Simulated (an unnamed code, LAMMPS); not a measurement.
# How settings change the result for glassy NaFeSi2O6 (120 atoms)

One fixed geometry of glassy NaFeSi2O6 (120 atoms) is solved on a ladder of settings. A setting counts as converged where the r.m.s. difference of forces stays under 1 % of the r.m.s. force.

Method: Kohn-Sham DFT, PBE, PAW (set soft_2), plane waves, in the unnamed code.

**What experiment says.** Gaussian fit of the first maximum of the total correlation function from room-temperature neutron diffraction (“Nature and distribution of iron sites in a sodium silicate glass   investigated by neutron diffraction and EPSR simulation”, 2008, arxiv:0805.1850): nearest Si–O distance 1.63 Å; number of O about Si 3.9; nearest Fe–O distance 1.89 Å (by neutron diffraction, T(r) peak position); nearest O–O distance 2.66 Å (by neutron diffraction, T(r) peak position); number of O about Fe 4.3 (by neutron diffraction with Fe isotope substitution, Gaussian fit).

### 1. Starting point

The cell holds 120 atoms: 12 Fe, 12 Na, 72 O and 24 Si. Cell: a = 11.856 Å, b = 11.856 Å, c = 11.856 Å, α = 90.0°, β = 90.0°, γ = 90.0°. 120 atoms (12 Fe, 12 Na, 72 O, 24 Si) placed at random at 2.76 g/cm³, melted at 4500 K for 20 ps at fixed volume with the Morse and Coulomb pair potential with partial charges (Pedone, Malavasi, Menziani, Cormack and Segre, J. Phys. Chem. B 110, 11780 (2006)). Quenched from 4500 K to 300 K at 10 K/ps and fixed volume, held 5 ps.

Limits known from the start: The quench rate of 10 K/ps is orders of magnitude faster than experiment, which tends to freeze in extra defects. The network of bonds at the start is that of the classical potential that made the cell, and needn't be the one that DFT or experiment would give. Without a Hubbard term or exact exchange, open shells on Fe are likely too delocalised. Only the Γ point is sampled, in a cell whose shortest periodic width is 12 Å.

### 2. How the cell was made

A classical potential makes the cell.

This step: classical MD, Morse and Coulomb pair potential with partial charges (Pedone, Malavasi, Menziani, Cormack and Segre, J. Phys. Chem. B 110, 11780 (2006)) (LAMMPS 22 Jul 2025 - Update 4).

in.lmp

```
# melt-quench of Fe12Na12O72Si24
units metal
atom_style charge
boundary p p p
region box block 0 11.8563 0 11.8563 0 11.8563
create_box 4 box
mass 1 55.8450   # Fe
mass 2 22.9898   # Na
mass 3 15.9990   # O
mass 4 28.0850   # Si
create_atoms 1 random 12 40881 NULL overlap 1.5 maxtry 2000
create_atoms 2 random 12 40888 NULL overlap 1.5 maxtry 2000
create_atoms 3 random 72 40895 NULL overlap 1.5 maxtry 2000
create_atoms 4 random 24 40902 NULL overlap 1.5 maxtry 2000
pair_style hybrid/overlay pedone 5.5 coul/long 8.0
pair_coeff * * coul/long
pair_coeff 1 3 pedone 0.418981 1.620376 2.382183 2   # Fe-O
pair_coeff 2 3 pedone 0.023363 1.763867 3.006315 5   # Na-O
pair_coeff 3 3 pedone 0.042395 1.379316 3.618701 22   # O-O
pair_coeff 3 4 pedone 0.340554 2.006700 2.100000 1   # Si-O
set type 1 charge 1.8
set type 2 charge 0.6
set type 3 charge -1.2
set type 4 charge 2.4
kspace_style pppm 1.0e-4
neigh_modify delay 0 every 1 check yes
thermo_style custom step time temp pe press density
thermo_modify norm yes
timestep 0.002
thermo 100
min_style cg
minimize 1e-4 1e-4 200 2000
reset_timestep 0
velocity all create 4500 40882 mom yes dist gaussian
# [... 11 lines left out ...]
fix md all nvt temp 4500 300 0.2
run 210000 post no
unfix md
thermo 1250
fix md all nvt temp 300 300 0.2
run 2500 post no
unfix md
write_dump all custom glass.dump id type xs ys zs modify sort id
```

Command:

```console
> lmp -in in.lmp -log none -nocite
```

Numbers of over 12 decimals in the logs are rounded to 6 here.

Output:

```text
LAMMPS (22 Jul 2025 - Update 4)
Created orthogonal box = (0 0 0) to (11.8563 11.8563 11.8563)
Created 12 atoms
Created 12 atoms
Created 72 atoms
Created 24 atoms
PPPM initialization ...
  G vector (1/distance) = 0.37456909
  grid = 12 12 12
  estimated relative force accuracy = 8.0154835e-05
   Step          Time           Temp          PotEng         Press         Density
         0   0              0             -1.9310536      476584.07      2.7618017
        89   0.178          0             -14.301036     -23111.399      2.7618017
Minimization stats:
  Stopping criterion = energy tolerance
[... 17 lines left out ...]
[... 1 line left out ...]
   Step          Time           Temp          PotEng         Press         Density
[... 12 lines left out ...]
   Step          Time           Temp          PotEng         Press         Density
    221000   442            311.28307     -14.473188     -51307.534      2.7618017
    221250   442.5          273.44738     -14.478444     -39658.104      2.7618017
    222500   445            339.67111     -14.474466     -47235.798      2.7618017
    223500   447            304.49319     -14.477166     -43913.651      2.7618017
```

### 3. Plane-wave single point

This run is the reference for what follows, at a cutoff of 420 eV.

input.yaml

```yaml
crystal:
  lattice:
    - [11.8563, 0.0, 0.0]
    - [0.0, 11.8563, 0.0]
    - [0.0, 0.0, 11.8563]
  atoms:
    - { symbol: Fe, position: [0.14913, 0.53871, 0.8977], spin: 5.0 }
    - { symbol: Fe, position: [0.43536, 0.61658, 0.95403], spin: 5.0 }
    - { symbol: Fe, position: [0.82219, 0.42832, 0.42464], spin: -5.0 }
    - { symbol: Fe, position: [0.02793, 0.58675, 0.34511], spin: 5.0 }
    - { symbol: Fe, position: [0.17244, 0.16245, 0.24958], spin: 5.0 }
    - { symbol: Fe, position: [0.60702, 0.85709, 0.37864], spin: -5.0 }
    - { symbol: Fe, position: [0.08959, 0.26808, 0.48592], spin: -5.0 }
    - { symbol: Fe, position: [0.9721, 0.44727, 0.63961], spin: -5.0 }
    - { symbol: Fe, position: [0.159, 0.69574, 0.08159], spin: -5.0 }
    - { symbol: Fe, position: [0.86587, 0.35355, 0.8747], spin: 5.0 }
    - { symbol: Fe, position: [0.49475, 0.17719, 0.7002], spin: 5.0 }
    - { symbol: Fe, position: [0.82793, 0.8709, 0.03806], spin: -5.0 }
    - { symbol: Na, position: [0.40578, 0.34944, 0.14096] }
    - { symbol: Na, position: [0.09062, 0.22643, 0.00371] }
    - { symbol: Na, position: [0.30904, 0.8206, 0.86532] }
    - { symbol: Na, position: [0.70788, 0.00807, 0.74827] }
    - { symbol: Na, position: [0.73581, 0.51268, 0.05985] }
    - { symbol: Na, position: [0.64536, 0.10746, 0.46494] }
    - { symbol: Na, position: [0.74161, 0.00605, 0.24488] }
    - { symbol: Na, position: [0.64799, 0.76124, 0.85909] }
    - { symbol: Na, position: [0.60452, 0.31619, 0.3482] }
    - { symbol: Na, position: [0.43332, 0.15998, 0.9768] }
    - { symbol: Na, position: [0.74051, 0.18203, 0.02259] }
    - { symbol: Na, position: [0.3666, 0.42391, 0.70233] }
    - { symbol: O, position: [0.18034, 0.76925, 0.62606] }
    - { symbol: O, position: [0.22682, 0.94326, 0.49712] }
    - { symbol: O, position: [0.36437, 0.87645, 0.64995] }
    - { symbol: O, position: [0.53871, 0.01525, 0.31972] }
    - { symbol: O, position: [0.38669, 0.63598, 0.38449] }
    - { symbol: O, position: [0.50628, 0.76685, 0.23594] }
    - { symbol: O, position: [0.6504, 0.22087, 0.67889] }
    - { symbol: O, position: [0.97841, 0.39608, 0.4769] }
    - { symbol: O, position: [0.429, 0.15535, 0.16623] }
    - { symbol: O, position: [0.0271, 0.02104, 0.95226] }
    - { symbol: O, position: [0.52319, 0.47451, 0.96146] }
    - { symbol: O, position: [0.49171, 0.28433, 0.84422] }
    - { symbol: O, position: [0.86753, 0.51507, 0.91658] }
    - { symbol: O, position: [0.9306, 0.87944, 0.16405] }
    - { symbol: O, position: [0.30667, 0.67078, 0.17994] }
    - { symbol: O, position: [0.03613, 0.65524, 0.93195] }
    - { symbol: O, position: [0.8505, 0.14742, 0.17053] }
    - { symbol: O, position: [0.37166, 0.08833, 0.77317] }
    - { symbol: O, position: [0.02825, 0.20336, 0.30847] }
    - { symbol: O, position: [0.18758, 0.20018, 0.80601] }
    - { symbol: O, position: [0.93919, 0.04846, 0.74562] }
    - { symbol: O, position: [0.68106, 0.64187, 0.18232] }
    - { symbol: O, position: [0.89806, 0.19162, 0.9019] }
    - { symbol: O, position: [0.57458, 0.88057, 0.72738] }
    - { symbol: O, position: [0.49067, 0.6326, 0.78929] }
    - { symbol: O, position: [0.06476, 0.71211, 0.22329] }
    - { symbol: O, position: [0.87281, 0.66848, 0.75984] }
    - { symbol: O, position: [0.15708, 0.07122, 0.11741] }
    - { symbol: O, position: [0.85356, 0.33963, 0.69939] }
    - { symbol: O, position: [0.92652, 0.82008, 0.36535] }
    - { symbol: O, position: [0.31803, 0.83905, 0.32592] }
    - { symbol: O, position: [0.11174, 0.92065, 0.3071] }
    - { symbol: O, position: [0.36974, 0.41622, 0.44614] }
    - { symbol: O, position: [0.85289, 0.54396, 0.58298] }
    - { symbol: O, position: [0.58357, 0.45513, 0.75267] }
    - { symbol: O, position: [0.30775, 0.04916, 0.31461] }
    - { symbol: O, position: [0.07879, 0.57087, 0.694] }
    - { symbol: O, position: [0.2357, 0.42754, 0.81842] }
    - { symbol: O, position: [0.2818, 0.64428, 0.94749] }
    - { symbol: O, position: [0.11982, 0.34704, 0.64543] }
    - { symbol: O, position: [0.82878, 0.72316, 0.96509] }
    - { symbol: O, position: [0.81032, 0.98216, 0.92538] }
    - { symbol: O, position: [0.23383, 0.00956, 0.92491] }
    - { symbol: O, position: [0.83484, 0.32648, 0.29886] }
    - { symbol: O, position: [0.08002, 0.62937, 0.48373] }
    - { symbol: O, position: [0.09552, 0.471, 0.26607] }
    - { symbol: O, position: [0.48452, 0.5552, 0.57665] }
    - { symbol: O, position: [0.74499, 0.93324, 0.42683] }
    - { symbol: O, position: [0.16065, 0.8511, 0.0491] }
    - { symbol: O, position: [0.68637, 0.85614, 0.12045] }
    - { symbol: O, position: [0.20452, 0.30958, 0.17216] }
    - { symbol: O, position: [0.13149, 0.48925, 0.05367] }
    - { symbol: O, position: [0.67133, 0.50583, 0.36065] }
    - { symbol: O, position: [0.70057, 0.34509, 0.90806] }
    [... 36 atom lines left out ...]
    - { symbol: Si, position: [0.72429, 0.61114, 0.31103] }
    - { symbol: Si, position: [0.14925, 0.63475, 0.60139] }
    - { symbol: Si, position: [0.91854, 0.24599, 0.23299] }
    - { symbol: Si, position: [0.9227, 0.06345, 0.87628] }
    - { symbol: Si, position: [0.36112, 0.2798, 0.46475] }
    - { symbol: Si, position: [0.49471, 0.90501, 0.62667] }
magnetization:
  spin_polarized: true
kpoints:
  mp_grid: { grid: [1, 1, 1] }
hamiltonian:
  xc: pbe
scf:
  occupations: { method: gaussian, width: 0.05 }
  lower_state_search: "off"
output:
  forces: true
  stress: true
  populations: intrinsic
  dos:
    method: { smearing: { sigma: 0.08 } }
    de: 0.1
    projected: { site_lists: { Fe: [Fe], Na: [Na], O: [O], Si: [Si] } }
  eigenvalues: true
  write_density: true
  write_potential: true
  volumetric_format: npy
```

Command:

```console
> dft run input.yaml --threads 4 --pin off --max-ram 8192MiB --backend cpu --events-out ev --progress --plain --runs-dir out
```

Output:

```text
Engine: dft, aarch64-unknown-linux-gnu
Pseudopotentials: kind: paw
Pseudopotential: Fe, paw, valence charge 16, recommended cutoff 420 eV (normal), Fe.paw
Pseudopotential: Na, paw, valence charge 9, recommended cutoff 420 eV (normal), Na.paw
Pseudopotential: O, paw, valence charge 6, recommended cutoff 420 eV (normal), O.paw
Pseudopotential: Si, paw, valence charge 4, recommended cutoff 420 eV (normal), Si.paw
Functional definition: PBE
  parameter kappa = 0.804
  parameter beta = 0.066725
  exchange = pbe_x(kappa = kappa, mu = beta*pi^2/3)
  correlation = pbe_c(beta = beta)
Crystal: 120 atoms, lattice volume = 1666.662 Å³
Basis set: ecut = 420 eV, 32531 PW (Γ), exchange–correlation on 160×160×160 points (8 copies of the dense FFT grid, shifted against one another)
Bands: 564, of which v1, the nominal top of the filled ones, is band 414 counted from 1 (413 counted from 0)
Symmetry: 1 space group operations
Space group: P1 (ITA 1), of the structure as read, at distance tolerance 1.2e-4 Å
Magnetic group: BNS 1.1 (UNI 1), of the structure as read, at distance tolerance 1.2e-4 Å
k-points: 1
Non-local potential: Fe, projectors of the file, l = 0: 3, l = 1: 2, l = 2: 3, l = 3: 1
Non-local potential: Na, projectors of the file, l = 0: 3, l = 1: 2, l = 2: 1
Non-local potential: O, projectors of the file, l = 0: 2, l = 1: 2, l = 2: 1
Non-local potential: Si, projectors of the file, l = 0: 2, l = 1: 2, l = 2: 2
PAW form: soft (Blöchl's): semilocal exchange-correlation on the pseudo side does not see the compensation charge
PAW one-centre angular grid: Fe, 590 points (default); XC on 64 Gauss nodes
PAW one-centre angular grid: Na, 110 points (default); XC on 64 Gauss nodes
PAW one-centre angular grid: O, 110 points (default); XC on 64 Gauss nodes
PAW one-centre angular grid: Si, 110 points (default); XC on 64 Gauss nodes
Initial density: superposition of atomic densities (chi_scale 0.1, normalization cell, long waves 96 % of neutral atoms (reshape's long-wave potential 1.96 eV rms, cloud 2.32 Å wide))
Starting moments: Σ|m| = 60 μB on 12 of 120 sites
Starting magnetic order: compensated ferrimagnet; no operation exchanges its spin sublattices
Initial wavefunctions: pseudopotential atomic-orbital guess
Functional: x = pbe(κ = 0.804, μ = 0.219515), c = pbe(β = 0.066725)
SCF iter   1: F=—  HF=-127882.806812 eV  |F-HF|=—  |Δ(HF+E_count)|=         —  Δρ=1.80e-1 (↑1.77e-1 ↓1.80e-1)  dr2=1.49e3  dr2_m=2.09e2  M=0.227 μB ∫|m|=26.133 μB  β_m=0.30  ethr=3.10e-3  ⟨swp⟩=6.0  Hψ=4705  notcnv=0  defer=34
preconditioner: auto → Kerker (q_TF=auto, 2.428 Å⁻¹)  [metal: Δε(μ)=0.006 eV  Ē_g=14.459 eV  σ=0.050 eV  W_gap=0.07  n_scr=388 (ndim 8)  ℏωp=22.9 eV  f_vac=0.080  D(μ)=121.32/eV (n_scr^D=1356)]
spin=Collinear: Kerker preconditioning applied to the charge; magnetization (m = ρ↑ − ρ↓) channel mixes plain (no charge-response kernel on spin).
SCF iter   2: F=—  HF=-127854.915141 eV  |F-HF|=—  |Δ(HF+E_count)|=    2.79e1  Δρ=7.58e-2 (↑7.53e-2 ↓7.58e-2)  dr2=2.78e2  dr2_m=9.24e0  M=-0.000 μB ∫|m|=58.610 μB  β_m=1.00  ethr=3.10e-3  ⟨swp⟩=6.5  Hψ=2997  notcnv=0  defer=246
preconditioner: auto → Resta (q_TF=auto, 2.428 Å⁻¹)  ε∞=3.4  [insulator: Δε(μ)=0.483 eV  Ē_g=14.798 eV  σ=0.050 eV  W_gap=1.00  n_scr=388 (ndim 8)  ℏωp=22.9 eV  f_vac=0.077  D(μ)=0.00/eV (n_scr^D=0)  ε∞_Penn≈3.4]
spin=Collinear: Resta preconditioning applied to the charge; magnetization (m = ρ↑ − ρ↓) channel mixes plain (no charge-response kernel on spin).
SCF iter   3: F=—  HF=-127801.005856 eV  |F-HF|=—  |Δ(HF+E_count)|=    5.39e1  Δρ=3.87e-2 (↑3.75e-2 ↓3.87e-2)  dr2=8.70e1  dr2_m=2.88e-1  M=0.000 μB ∫|m|=58.479 μB  β_m=0.30  ethr=3.10e-3  ⟨swp⟩=4.0  Hψ=2168  notcnv=0  defer=281
[...]
SCF iter  22: F=—  HF=-127791.190772 eV  |F-HF|=—  |Δ(HF+E_count)|=   2.21e-6  Δρ=1.13e-5 (↑6.71e-6 ↓1.13e-5)  dr2=4.64e-6  dr2_m=3.97e-7  M=-0.000 μB ∫|m|=57.549 μB  β_m=0.35  ethr=1.88e-9  ⟨swp⟩=2.0  Hψ=1665  notcnv=0  defer=285
SCF iter  23: F=—  HF=-127791.190772 eV  |F-HF|=—  |Δ(HF+E_count)|=   2.20e-7  Δρ=3.61e-6 (↑3.37e-6 ↓3.61e-6)  dr2=5.76e-7  dr2_m=7.49e-8  M=-0.000 μB ∫|m|=57.549 μB  β_m=0.40  ethr=5.60e-10  ⟨swp⟩=2.0  Hψ=1623  notcnv=0  defer=285
SCF iter  24: F=—  HF=-127791.190772 eV  |F-HF|=—  |Δ(HF+E_count)|=   1.70e-7  Δρ=1.82e-6 (↑1.54e-6 ↓1.82e-6)  dr2=1.47e-7  dr2_m=2.03e-8  M=-0.000 μB ∫|m|=57.549 μB  β_m=0.50  ethr=6.95e-11  ⟨swp⟩=2.0  Hψ=1465  notcnv=0  defer=285
SCF iter  25: F=—  HF=-127791.190773 eV  |F-HF|=—  |Δ(HF+E_count)|=   9.16e-8  Δρ=1.65e-6 (↑1.47e-6 ↓1.65e-6)  dr2=1.34e-7  dr2_m=1.16e-8  M=-0.000 μB ∫|m|=57.549 μB  β_m=0.45  ethr=1.21e-11  ⟨swp⟩=19.0  Hψ=8813  notcnv=0
SCF iter  26: F=-127791.190773 eV  HF=-127791.190773 eV  |F-HF|=1.64e-8  |Δ(HF+E_count)|=   2.53e-8  Δρ=1.04e-6 (↑1.04e-6 ↓7.81e-7)  dr2=4.61e-8  dr2_m=4.61e-9  M=-0.000 μB ∫|m|=57.549 μB  ethr=1.21e-11  ⟨swp⟩=5.0  Hψ=5767  notcnv=0
SCF 1 converged in 26 iterations: F = -127791.190773 eV  dr2 = 4.61e-8
[...]
SCF converged after 26 iterations
Magnetization: -0.0004 μB (413.9998 up, 414.0002 down)
Absolute magnetization: 57.5621 μB (∫|ρ↑−ρ↓|, with the PAW one-centre terms)
Spin contamination: 29.4544 ħ² per cell (⟨S²⟩ above its minimum at these occupations)
Per-site moments (μB) at R_I (Å): [(3.672136, 0.790702), (3.512019, 0.763810), (-3.713498, 0.793926), (3.533414, 0.753637), (3.614195, 0.787580), [...]
Free energy (F): -127791.190773 eV
Harris-Foulkes:  -127791.190773 eV  (|F-HF|=1.64e-8)
Internal energy: -127791.190719 eV  (E = F + TS)
E sigma→0 (E₀):  -127791.190746 eV
Entropy (-TS):   -0.000053 eV (-0.000 meV/atom)
Fermi energy:    4.567660 eV
--- Per-component energies (eV) ---
  E_band       = -9870.417771
  E_kinetic    = 19327.371988
  E_local      = -101543.941785  (includes V_loc(G=0)·N_el)
  E_nonlocal   = 8147.657576
  E_hartree    = 40629.948468
  E_xc         = -8514.155136
  E_vxc        = -10314.383038  (∫ρ·V_xc dr)
  E_paw        = -43303.487258  (= ΣΔE_a)
  E_vpaw       = -6747.213156  (= ΣTr[D̂ρ^β])
  E_aug_tail   = 0.192447  (compensation charges beyond the density's cutoff)
  E_ewald      = -42534.777020
  E_smearing   = -0.000053  (= −TS)
  E_closure    = -0.000000  (closes the sum)
  Σ components = -127791.190773   (vs F -127791.190773, Δ=0.00e0)
--- Forces (eV/Å), atoms counted from 1 ---
  atom   1  Fe    -0.33855954    -0.41873456     0.24143900
  atom   2  Fe     1.56883190    -0.85929572    -1.17749960
  atom   3  Fe     0.10860849     0.52875450    -0.55655080
  atom   4  Fe    -0.73880668     0.32765217    -0.31096063
  atom   5  Fe     0.02478251     1.07807277    -0.44292107
  atom   6  Fe    -0.82606745    -0.68685621     1.44976099
  atom   7  Fe    -1.11511931     0.68222186     0.63634474
  atom   8  Fe     0.26569507    -0.08087036    -0.51816893
  atom   9  Fe     1.21822530    -0.24381182     0.67344297
  atom  10  Fe     0.45106454     0.50508344    -1.66391494
  atom  11  Fe    -1.17399685    -0.53272665    -1.09982698
  atom  12  Fe     0.55677217    -1.28815124     0.70369691
  atom  13  Na    -0.61246064     0.11993258     0.03197214
  atom  14  Na    -0.13776987    -0.16649352    -0.64083206
[...]
atom 119  Si    -1.23452123     0.36198206    -0.28284028
  atom 120  Si     0.75023774     1.39218544    -1.40792178
  max |Σ_I F_I| component: 1.95e-4 eV/Å
--- Stress (GPa, compression-positive) ---
        1.051901      -0.331152      -1.119978
       -0.331153       2.477049       0.381487
       -1.119979       0.381486       3.480296
  P = ⅓ Tr σ = 2.3364 GPa (23.364 kbar)
--- Band table (eV) ---
  k-point 0 ↑: bands = ["-86.6153", "-86.4775", "-86.3967", "-86.2433", [... 548 levels ...], "14.5826", "14.6225", "14.6283", "14.6902", "14.7216", "14.7710", "14.8172", "14.8712", "14.8923", "14.9017", "14.9419", "14.9665"]
  k-point 0 ↓: bands = ["-86.6855", "-86.4757", "-86.1772", "-86.1618", [... 548 levels ...], "14.5748", "14.5975", "14.6245", "14.6709", "14.7111", "14.7504", "14.8029", "14.8143", "14.8744", "14.8835", "14.9129", "14.9850"]
--- intrinsic populations: 120 sites ---
  site symbol       q [e]    m [muB]
     0     Fe     14.4876     3.9336
     1     Fe     14.5570     3.8605
     2     Fe     14.4643    -3.9490
[...]
119     Si      2.3584    -0.0011
  spilling = 0.000000 (of n_electrons = 828.000000)
```

Run time: 3.1 min. Hardware: 4 threads of Arm Neoverse V1, shared host; peak memory 4.5 GiB.

In the SCF lines HF is the Harris–Foulkes energy and dr2 the Hartree energy of the density residual, in eV; the loop may stop once dr2 is under the threshold and the program's other checks hold. Hψ counts applications of the Hamiltonian.

Numbers from this run:

* free energy: -127791.1908 eV
* free energy per atom: -1064.9266 eV/atom
* SCF cycles: 26
* pressure: 2.336 GPa
* r.m.s. force component: 1.234 eV/Å
* longest force: 5.952 eV/Å
* Fermi energy: 4.568 eV
* gap (highest filled to lowest empty level): 0.2505 eV
* absolute moment: 57.56 μB

The r.m.s. force component of 1.2 eV/Å and the pressure of 2.3 GPa set the scale for the differences below.

[end of part 1 of 4]

[Logs are printed without paths, hosts, clocks, repeated set-up lines and the standing remarks that a program may print on its own settings, such as how far it seeks lower states.]

[Hosts, paths, dates, database ids (printed as entryN), source tags and the programs' standing remarks are cut or masked in the printed files.]
